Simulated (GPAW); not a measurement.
## BaS (Fm-3m): changed settings of a GW run in GPAW

What do changed inputs do to GW on BaS (Fm-3m)?

Main program and level: GPAW 26.7.0; PBE and many-body steps on it, plane waves.

### 1. The starting structure

It takes space group Fm-3m (No. 225, cubic). The conventional cell has a = 6.387 Å, b = 6.387 Å, c = 6.387 Å, α = 90.00°, β = 90.00°, γ = 90.00°. Nearest to Ba lie 6 S at 3.19 Å. Nearest to S lie 6 Ba at 3.19 Å. Farther neighbours and most contacts between anions are not listed.

Coordinates:

```cif
data_structure
_symmetry_space_group_name_H-M 'Fm-3m'
_symmetry_Int_Tables_number 225
_cell_length_a 6.3875
_cell_length_b 6.3875
_cell_length_c 6.3875
_cell_angle_alpha 90.000
_cell_angle_beta 90.000
_cell_angle_gamma 90.000
_cell_volume 260.61
loop_
_atom_site_label
_atom_site_type_symbol
_atom_site_symmetry_multiplicity
_atom_site_Wyckoff_symbol
_atom_site_fract_x
_atom_site_fract_y
_atom_site_fract_z
_atom_site_occupancy
Ba1 Ba 4 a 0.00000 0.00000 0.00000 1
S1 S 4 b 0.50000 0.00000 0.00000 1
```

The cell and positions come from the Crystallography Open Database and are kept as given unless a step says otherwise. Spin-orbit coupling is left out unless a step names it.

### 2. Base

This step: GPAW 26.7.0; G0W0 on PBE, plane waves, PAW.

G0W0 replaces the xc potential by the self-energy, built once from these orbitals. Only a window of levels is corrected, while the sums run over the empty bands that the input names.

File run.py:

```python
import json
import numpy as np
from gpaw.mpi import world
from gpaw.response.g0w0 import G0W0

gw = G0W0('full.gpw',
    filename='gw',
    kpts=[0, 5],
    bands=(6, 10),
    ecut=150,
    nbands=271,
    integrate_gamma='WS',
    ppa=True)
gw.calculate()
res = {mode: {k: v for k, v in r.items() if k != 'sigma_eskwn'}
       for mode, r in gw.all_results.items()}

if world.rank == 0:
    with open('result.json', 'w') as f:
        json.dump(res, f, default=lambda x: x.tolist())
```

The run is started by

```console
mpirun -n 4 gpaw python run.py
```

Numbers of over 12 decimals in the logs are rounded to 6 here.

What it wrote:

```text
Using integrator: PointIntegrator
FrequencyGridDescriptor(from 0.000+0.000j to 0.000+27.211j eV, 2 points)
Nonperiodic BCs:  [False False False]
Using integrator: PointIntegrator
FrequencyGridDescriptor(from 0.000+0.000j to 0.000+27.211j eV, 2 points)
Nonperiodic BCs:  [False False False]
  ___  _ _ _
 |   || | | |
 | | || | | |
 |__ ||_____|
 |___|

BZ k-points: Symmetries present (total): 48

  [... matrices ...]
64 k-points: 4 x 4 x 4 Monkhorst-Pack grid + [1/8,1/8,1/8]
8 k-points in the irreducible part of the Brillouin zone
       k-points in crystal coordinates                weights
   0:     0.00000000    0.00000000    0.00000000          1/64
   1:     0.25000000    0.25000000    0.00000000          6/64
   2:     0.25000000    0.25000000    0.25000000          8/64
   3:     0.50000000    0.25000000   -0.25000000          6/64
   4:     0.50000000    0.25000000    0.25000000         12/64
   5:     0.50000000    0.50000000    0.00000000          3/64
   6:     0.50000000    0.50000000    0.25000000         24/64
   7:     0.50000000    0.50000000    0.50000000          4/64

Distributing spins, k-points and bands (1 x 2 x 4) over 4 processes
Number of blocks: 1

Quasi particle states:
k-points (IBZ indices): [0, 5]
Band range: (6, 10)
  [... matrices ...]
Computational parameters:
Plane wave cut-off: 150 eV
Number of bands: 271
Coulomb cutoff: None
Broadening: 0.1 eV

fxc modes: GW
Kernel: RPA
Using Godby-Needs plasmon-pole approximation:
  Fitting energy: i*E0, E0 = 1.000 Hartree
Summing all q:

Calculating screened Coulomb potential
No Coulomb truncation
FrequencyGridDescriptor(from 0.000+0.000j to 0.000+27.211j eV, 2 points)
Removing empty qpoint cache files...

Calculating chi0 body with:
    Ground state adapter containing:
    Number of spins: 1
    Number of kpoints: 64
    Number of irreducible kpoints: 8
    Number of completely occupied states: 8
    Number of partially occupied states: 8
    Occupied states memory: 1.6875 M / cpu

    Linear response parametrization:
    q_c: [0.0, 0.0, 0.0]
    Number of frequency points: 2
    Planewave cutoff: 150.0
    Number of bands: 271
    Number of planewaves: 283
    Broadening (eta): 1e-06
    comm.size: 4
    kncomm.size: 4
    blockcomm.size: 1

    Memory estimate of potentially large arrays:
        chi0_wGG: 2.444122 M / cpu
Integrating chi0 body.

Symmetries of q_c:
    Direct symmetries (Uq -> q): 48
    Indirect symmetries (TUq -> q): 0
In total 48 allowed symmetries.

  [... matrices ...]
8 groups of equivalent kpoints. 87.5% reduction.

Integral kind: response function
Integrating chi0 head and wings.

Symmetries of q_c:
    Direct symmetries (Uq -> q): 48
    Indirect symmetries (TUq -> q): 0
In total 48 allowed symmetries.

  [... matrices ...]
8 groups of equivalent kpoints. 87.5% reduction.

Integral kind: response function wings

Calculating chi0 body with:
    Ground state adapter containing:
    Number of spins: 1
    Number of kpoints: 64
    Number of irreducible kpoints: 8
    Number of completely occupied states: 8
    Number of partially occupied states: 8
    Occupied states memory: 1.6875 M / cpu

    Linear response parametrization:
[... the further q-points ...]

Results:
f:      Occupation numbers
eps:     KS-eigenvalues [eV]
vxc:     KS vxc [eV]
exx:     Exact exchange [eV]
sigma:   Self-energies [eV]
dsigma:  Self-energy derivatives
Z:       Renormalization factors
qp:      QP-energies [eV]

k-point 0 (0): (0.000, 0.000, 0.000)                GW
band       f     eps     vxc     exx   sigma  dsigma       Z      qp
                                                                   GW
   6   1.000   4.862 -14.538 -17.551   1.650  -0.277   0.783   3.795
   7   1.000   4.862 -14.538 -17.551   1.650  -0.277   0.783   3.795
   8   0.000   8.483  -9.616  -5.634  -3.773  -0.205   0.830   8.657
   9   0.000   8.753  -9.953  -5.440  -3.905  -0.205   0.830   9.257

k-point 1 (5): (0.500, 0.500, 0.000)                GW
band       f     eps     vxc     exx   sigma  dsigma       Z      qp
                                                                   GW
   6   1.000   4.732 -14.595 -17.680   1.699  -0.275   0.784   3.644
   7   1.000   4.732 -14.595 -17.680   1.699  -0.275   0.784   3.644
   8   0.000   6.994  -8.659  -4.825  -3.530  -0.201   0.833   7.247
   9   0.000  10.812 -12.593  -7.512  -4.069  -0.214   0.824  11.645
```

The job ended after 2.2 min (4 MPI ranks of Intel Xeon Platinum 8375C at 2.90GHz (Ice Lake), shared host; peak memory 1.4 GiB).

This step gave:

| Item | Value |
| --- | --- |
| G0W0 gap on the points computed | 3.452 eV |
| least direct G0W0 gap on the computed points | 3.603 eV |
| Z at the valence top | 0.7832 |
| Z at the conduction bottom | 0.8326 |
| starting gap on the mesh | 2.132 eV |
| k of the valence top | 0, 0, 0 |
| k of the conduction bottom | 0.5, 0.5, 0 |

The gap on the mesh goes from 2.13 eV to 3.45 eV, a correction of +1.32 eV.

### 3. Low response cutoff

run.py, as its differences from that of step 2:

```diff
@@ -9,3 +9,3 @@
     bands=(6, 10),
-    ecut=150,
+    ecut=30,
     nbands=271,
```

The run is started by

```console
mpirun -n 4 gpaw python run.py
```

What it wrote:

```text
Using integrator: PointIntegrator
FrequencyGridDescriptor(from 0.000+0.000j to 0.000+27.211j eV, 2 points)
Nonperiodic BCs:  [False False False]
Using integrator: PointIntegrator
FrequencyGridDescriptor(from 0.000+0.000j to 0.000+27.211j eV, 2 points)
Nonperiodic BCs:  [False False False]
  ___  _ _ _
 |   || | | |
 | | || | | |
 |__ ||_____|
 |___|

BZ k-points: Symmetries present (total): 48

  [... matrices ...]
64 k-points: 4 x 4 x 4 Monkhorst-Pack grid + [1/8,1/8,1/8]
8 k-points in the irreducible part of the Brillouin zone
       k-points in crystal coordinates                weights
   0:     0.00000000    0.00000000    0.00000000          1/64
   1:     0.25000000    0.25000000    0.00000000          6/64
   2:     0.25000000    0.25000000    0.25000000          8/64
[...]
6:     0.50000000    0.50000000    0.25000000         24/64
   7:     0.50000000    0.50000000    0.50000000          4/64

Distributing spins, k-points and bands (1 x 2 x 4) over 4 processes
Number of blocks: 1

Quasi particle states:
k-points (IBZ indices): [0, 5]
Band range: (6, 10)
  [... matrices ...]
Computational parameters:
Plane wave cut-off: 30 eV
Number of bands: 271
Coulomb cutoff: None
Broadening: 0.1 eV

fxc modes: GW
Kernel: RPA
Using Godby-Needs plasmon-pole approximation:
  Fitting energy: i*E0, E0 = 1.000 Hartree
Summing all q:

Calculating screened Coulomb potential
No Coulomb truncation
FrequencyGridDescriptor(from 0.000+0.000j to 0.000+27.211j eV, 2 points)
Removing empty qpoint cache files...

Calculating chi0 body with:
    Ground state adapter containing:
    Number of spins: 1
    Number of kpoints: 64
    Number of irreducible kpoints: 8
    Number of completely occupied states: 8
    Number of partially occupied states: 8
[...]
Planewave cutoff: 30.0
    Number of bands: 271
    Number of planewaves: 27
    Broadening (eta): 1e-06
    comm.size: 4
    kncomm.size: 4
    blockcomm.size: 1

    Memory estimate of potentially large arrays:
        chi0_wGG: 0.022247 M / cpu
Integrating chi0 body.

Symmetries of q_c:
    Direct symmetries (Uq -> q): 48
    Indirect symmetries (TUq -> q): 0
In total 48 allowed symmetries.

  [... matrices ...]
8 groups of equivalent kpoints. 87.5% reduction.

Integral kind: response function
Integrating chi0 head and wings.

Symmetries of q_c:
    Direct symmetries (Uq -> q): 48
    Indirect symmetries (TUq -> q): 0
In total 48 allowed symmetries.

  [... matrices ...]
8 groups of equivalent kpoints. 87.5% reduction.

Integral kind: response function wings

Calculating chi0 body with:
    Ground state adapter containing:
    Number of spins: 1
    Number of kpoints: 64
    Number of irreducible kpoints: 8
    Number of completely occupied states: 8
    Number of partially occupied states: 8
    Occupied states memory: 1.6875 M / cpu

    Linear response parametrization:
    q_c: [0.25, 0.25, 0.0]
[... the further q-points ...]

Results:
f:      Occupation numbers
eps:     KS-eigenvalues [eV]
vxc:     KS vxc [eV]
exx:     Exact exchange [eV]
sigma:   Self-energies [eV]
dsigma:  Self-energy derivatives
Z:       Renormalization factors
qp:      QP-energies [eV]

k-point 0 (0): (0.000, 0.000, 0.000)                GW
band       f     eps     vxc     exx   sigma  dsigma       Z      qp
                                                                   GW
   6   1.000   4.862 -14.538 -17.551   2.389  -0.252   0.799   4.364
   7   1.000   4.862 -14.538 -17.551   2.389  -0.252   0.799   4.364
   8   0.000   8.483  -9.616  -5.634  -3.704  -0.199   0.834   8.715
[...]
k-point 1 (5): (0.500, 0.500, 0.000)                GW
band       f     eps     vxc     exx   sigma  dsigma       Z      qp
                                                                   GW
[...]
8   0.000   6.994  -8.659  -4.825  -3.429  -0.198   0.835   7.332
   9   0.000  10.812 -12.593  -7.512  -3.607  -0.201   0.833  12.039
```

Wall time 55 s (4 MPI ranks); peak memory 1.4 GiB; 3.6 min of CPU time.

This step gave:

```yaml
g0w0_gap_on_the_points_computed: 2.968 eV
least_direct_g0w0_gap_on_the_computed_points: 3.140 eV
z_at_the_valence_top: 0.7987
z_at_the_conduction_bottom: 0.8346
starting_gap_on_the_mesh: 2.132 eV
k_of_the_valence_top: 0, 0, 0
k_of_the_conduction_bottom: 0.5, 0.5, 0
```

### 4. Treatment of q = 0

run.py, as its differences from that of step 3:

```diff
@@ -9,5 +9,5 @@
     bands=(6, 10),
-    ecut=30,
+    ecut=150,
     nbands=271,
-    integrate_gamma='WS',
+    integrate_gamma='sphere',
     ppa=True)
```

The run is started by

```console
mpirun -n 4 gpaw python run.py
```

What it wrote:

```text
Using integrator: PointIntegrator
FrequencyGridDescriptor(from 0.000+0.000j to 0.000+27.211j eV, 2 points)
Nonperiodic BCs:  [False False False]
Using integrator: PointIntegrator
FrequencyGridDescriptor(from 0.000+0.000j to 0.000+27.211j eV, 2 points)
Nonperiodic BCs:  [False False False]
  ___  _ _ _
 |   || | | |
 | | || | | |
 |__ ||_____|
 |___|

BZ k-points: Symmetries present (total): 48

  [... matrices ...]
64 k-points: 4 x 4 x 4 Monkhorst-Pack grid + [1/8,1/8,1/8]
8 k-points in the irreducible part of the Brillouin zone
[...]
GW
   6   1.000   4.862 -14.538 -17.551   1.563  -0.271   0.787   3.721
   7   1.000   4.862 -14.538 -17.551   1.563  -0.271   0.787   3.721
   8   0.000   8.483  -9.616  -5.634  -3.685  -0.199   0.834   8.731
[...]
k-point 1 (5): (0.500, 0.500, 0.000)                GW
band       f     eps     vxc     exx   sigma  dsigma       Z      qp
                                                                   GW
[...]
8   0.000   6.994  -8.659  -4.825  -3.433  -0.195   0.837   7.330
   9   0.000  10.812 -12.593  -7.512  -3.967  -0.207   0.828  11.734
```

The job ended after 2.6 min (4 MPI ranks; peak memory 1.4 GiB; 10 min of CPU time).

Numbers from this step:

- G0W0 gap on the points computed: 3.608 eV
- least direct G0W0 gap on the computed points: 3.764 eV
- starting gap on the mesh: 2.132 eV
- k of the valence top: 0, 0, 0
- k of the conduction bottom: 0.5, 0.5, 0

Against G0W0 in GPAW (4×4×4 mesh, 271 bands, screening to 150 eV, Godby-Needs plasmon pole), the gap moves by +0.156 eV.

### 5. Fit frequency of the plasmon pole

run.py, as its differences from that of step 4:

```diff
@@ -11,4 +11,5 @@
     nbands=271,
-    integrate_gamma='sphere',
-    ppa=True)
+    integrate_gamma='WS',
+    ppa=True,
+    E0=10.0)
 gw.calculate()
```

The run is started by

```console
mpirun -n 4 gpaw python run.py
```

What it wrote:

```text
Using integrator: PointIntegrator
FrequencyGridDescriptor(from 0.000+0.000j to 0.000+10.000j eV, 2 points)
Nonperiodic BCs:  [False False False]
Using integrator: PointIntegrator
FrequencyGridDescriptor(from 0.000+0.000j to 0.000+10.000j eV, 2 points)
Nonperiodic BCs:  [False False False]
  ___  _ _ _
 |   || | | |
 | | || | | |
 |__ ||_____|
 |___|

BZ k-points: Symmetries present (total): 48

  [... matrices ...]
64 k-points: 4 x 4 x 4 Monkhorst-Pack grid + [1/8,1/8,1/8]
8 k-points in the irreducible part of the Brillouin zone
[...]
GW
   6   1.000   4.862 -14.538 -17.551   1.831  -0.315   0.761   3.963
   7   1.000   4.862 -14.538 -17.551   1.831  -0.315   0.761   3.963
   8   0.000   8.483  -9.616  -5.634  -3.597  -0.239   0.807   8.794
[...]
k-point 1 (5): (0.500, 0.500, 0.000)                GW
band       f     eps     vxc     exx   sigma  dsigma       Z      qp
                                                                   GW
[...]
8   0.000   6.994  -8.659  -4.825  -3.340  -0.233   0.811   7.394
   9   0.000  10.812 -12.593  -7.512  -3.909  -0.246   0.803  11.752
```

It took 2.7 min on 4 MPI ranks; peak memory 1.4 GiB; 11 min of CPU time.

This step gave:

```yaml
g0w0_gap_on_the_points_computed: 3.431 eV
least_direct_g0w0_gap_on_the_computed_points: 3.581 eV
starting_gap_on_the_mesh: 2.132 eV
k_of_the_valence_top: 0, 0, 0
k_of_the_conduction_bottom: 0.5, 0.5, 0
```

Against G0W0 in GPAW (4×4×4 mesh, 271 bands, screening to 150 eV, Godby-Needs plasmon pole), the gap moves by −0.022 eV.

### 6. Point off the mesh

run.py, as its differences from that of step 5:

```diff
@@ -7,3 +7,3 @@
     filename='gw',
-    kpts=[0, 5],
+    kpts=[[0.137, 0.291, 0]],
     bands=(6, 10),
@@ -12,4 +12,3 @@
     integrate_gamma='WS',
-    ppa=True,
-    E0=10.0)
+    ppa=True)
 gw.calculate()
```

The run is started by

```console
mpirun -n 4 gpaw python run.py
```

What it wrote:

```text

--- the script ended with ---
ValueError: Could not find k-point: [0.137, 0.291, 0]
```

Elapsed: 13 s, on 4 MPI ranks; peak memory 0.58 GiB.

The run stopped with an error after 13 s.

The program's words: ValueError: Could not find k-point: [0.137, 0.291, 0]

The fault put into this input: point off the mesh.

### 7. No empty band in the sums

run.py, as its differences from that of step 6:

```diff
@@ -7,6 +7,6 @@
     filename='gw',
-    kpts=[[0.137, 0.291, 0]],
+    kpts=[0, 5],
     bands=(6, 10),
     ecut=150,
-    nbands=271,
+    nbands=8,
     integrate_gamma='WS',
```

The run is started by

```console
mpirun -n 4 gpaw python run.py
```

What it wrote:

```text
Using integrator: PointIntegrator
FrequencyGridDescriptor(from 0.000+0.000j to 0.000+27.211j eV, 2 points)
Nonperiodic BCs:  [False False False]
Using integrator: PointIntegrator
FrequencyGridDescriptor(from 0.000+0.000j to 0.000+27.211j eV, 2 points)
Nonperiodic BCs:  [False False False]
  ___  _ _ _
 |   || | | |
 | | || | | |
 |__ ||_____|
 |___|

BZ k-points: Symmetries present (total): 48

  [... matrices ...]
64 k-points: 4 x 4 x 4 Monkhorst-Pack grid + [1/8,1/8,1/8]
8 k-points in the irreducible part of the Brillouin zone
       k-points in crystal coordinates                weights
   0:     0.00000000    0.00000000    0.00000000          1/64
   1:     0.25000000    0.25000000    0.00000000          6/64
   2:     0.25000000    0.25000000    0.25000000          8/64
[...]
6:     0.50000000    0.50000000    0.25000000         24/64
   7:     0.50000000    0.50000000    0.50000000          4/64

Distributing spins, k-points and bands (1 x 2 x 4) over 4 processes
Number of blocks: 1

Quasi particle states:
k-points (IBZ indices): [0, 5]
Band range: (6, 10)
  [... matrices ...]
Computational parameters:
Plane wave cut-off: 150 eV
Number of bands: 8
Coulomb cutoff: None
Broadening: 0.1 eV

fxc modes: GW
Kernel: RPA
Using Godby-Needs plasmon-pole approximation:
  Fitting energy: i*E0, E0 = 1.000 Hartree
Summing all q:

Calculating screened Coulomb potential
No Coulomb truncation
FrequencyGridDescriptor(from 0.000+0.000j to 0.000+27.211j eV, 2 points)
Removing empty qpoint cache files...

Calculating chi0 body with:
    Ground state adapter containing:
    Number of spins: 1
    Number of kpoints: 64
    Number of irreducible kpoints: 8
    Number of completely occupied states: 8
    Number of partially occupied states: 8
[...]
Number of frequency points: 2
    Planewave cutoff: 150.0
    Number of bands: 8
    Number of planewaves: 283
    Broadening (eta): 1e-06
    comm.size: 4
    kncomm.size: 4
    blockcomm.size: 1

    Memory estimate of potentially large arrays:
        chi0_wGG: 2.444122 M / cpu
Integrating chi0 body.

Symmetries of q_c:
    Direct symmetries (Uq -> q): 48
    Indirect symmetries (TUq -> q): 0
In total 48 allowed symmetries.

  [... matrices ...]
8 groups of equivalent kpoints. 87.5% reduction.

Integral kind: response function
Integrating chi0 head and wings.

Symmetries of q_c:
    Direct symmetries (Uq -> q): 48
    Indirect symmetries (TUq -> q): 0
In total 48 allowed symmetries.

  [... matrices ...]
8 groups of equivalent kpoints. 87.5% reduction.

Integral kind: response function wings

Calculating chi0 body with:
    Ground state adapter containing:
    Number of spins: 1
    Number of kpoints: 64
    Number of irreducible kpoints: 8
    Number of completely occupied states: 8
    Number of partially occupied states: 8
    Occupied states memory: 1.6875 M / cpu

    Linear response parametrization:
[... the further q-points ...]

Results:
f:      Occupation numbers
eps:     KS-eigenvalues [eV]
vxc:     KS vxc [eV]
exx:     Exact exchange [eV]
sigma:   Self-energies [eV]
dsigma:  Self-energy derivatives
Z:       Renormalization factors
qp:      QP-energies [eV]

k-point 0 (0): (0.000, 0.000, 0.000)                GW
band       f     eps     vxc     exx   sigma  dsigma       Z      qp
                                                                   GW
   6   1.000   4.862 -14.538 -17.551     nan     nan     nan     nan
   7   1.000   4.862 -14.538 -17.551     nan     nan     nan     nan
   8   0.000   8.483  -9.616  -5.634     nan     nan     nan     nan
[...]
k-point 1 (5): (0.500, 0.500, 0.000)                GW
band       f     eps     vxc     exx   sigma  dsigma       Z      qp
                                                                   GW
[...]
8   0.000   6.994  -8.659  -4.825     nan     nan     nan     nan
   9   0.000  10.812 -12.593  -7.512     nan     nan     nan     nan
```

Run time: 15 s. Hardware: 4 MPI ranks; peak memory 1.3 GiB; 59 s of CPU time.

The run ended normally, though the input holds a fault or crude settings.

The fault put into this input: no empty band in the sums.

### 8. The runs together

Times are wall times on 4 MPI ranks of Intel Xeon Platinum 8375C at 2.90GHz (Ice Lake), shared host, good to a factor of about two.

```
                              run   mesh  bands  screening cutoff (eV)  DFT gap (eV)  gap on the mesh (eV)  direct (eV)     time
                             base  4×4×4    271                    150         2.132                 3.452        3.603  2.2 min
              low response cutoff  4×4×4    271                     30         2.132                 2.968        3.140     55 s
               treatment of q = 0  4×4×4    271                    150         2.132                 3.608        3.764  2.6 min
fit frequency of the plasmon pole  4×4×4    271                    150         2.132                 3.431        3.581  2.7 min
```

### 9. Outcome

```json
{"base": "3.452 eV", "low response cutoff": "2.968 eV", "treatment of q = 0": "3.608 eV", "fit frequency of the plasmon pole": "3.431 eV", "known limits": "not at the basis limit; no spin-orbit coupling"}
```

In words: Low response cutoff: −0.484 eV against base (keys changed: ecut_chi). Treatment of q = 0: +0.156 eV against base (keys changed: integrate_gamma). Fit frequency of the plasmon pole: −0.022 eV against base (keys changed: E0). Bands and cutoff are finite, so the gap is not at the basis limit. The miss can reach some tenths of an eV and take either sign; the mesh is an error of its own. These stock PAW sets were not made for GW. In the G0W0 runs levels were corrected at 2 k points alone, so a gap called «on the mesh» is the least over those, and an edge elsewhere would be missed. The many-body steps are scalar-relativistic: spin-orbit coupling is not in them.

[Paths, hosts, dates, memory and timing lines, banners, echoed tables and standing remarks are left out of the program output.]

[Logs are printed without paths, hosts, clocks, repeated set-up lines and the standing remarks that a program may print on its own settings, such as how far it seeks lower states.]

[Runs of the session that timed out or met a known fault of the program may be left out.]

[Hosts, paths, dates, database ids (printed as entryN), source tags and the programs' standing remarks are cut or masked in the printed files.]
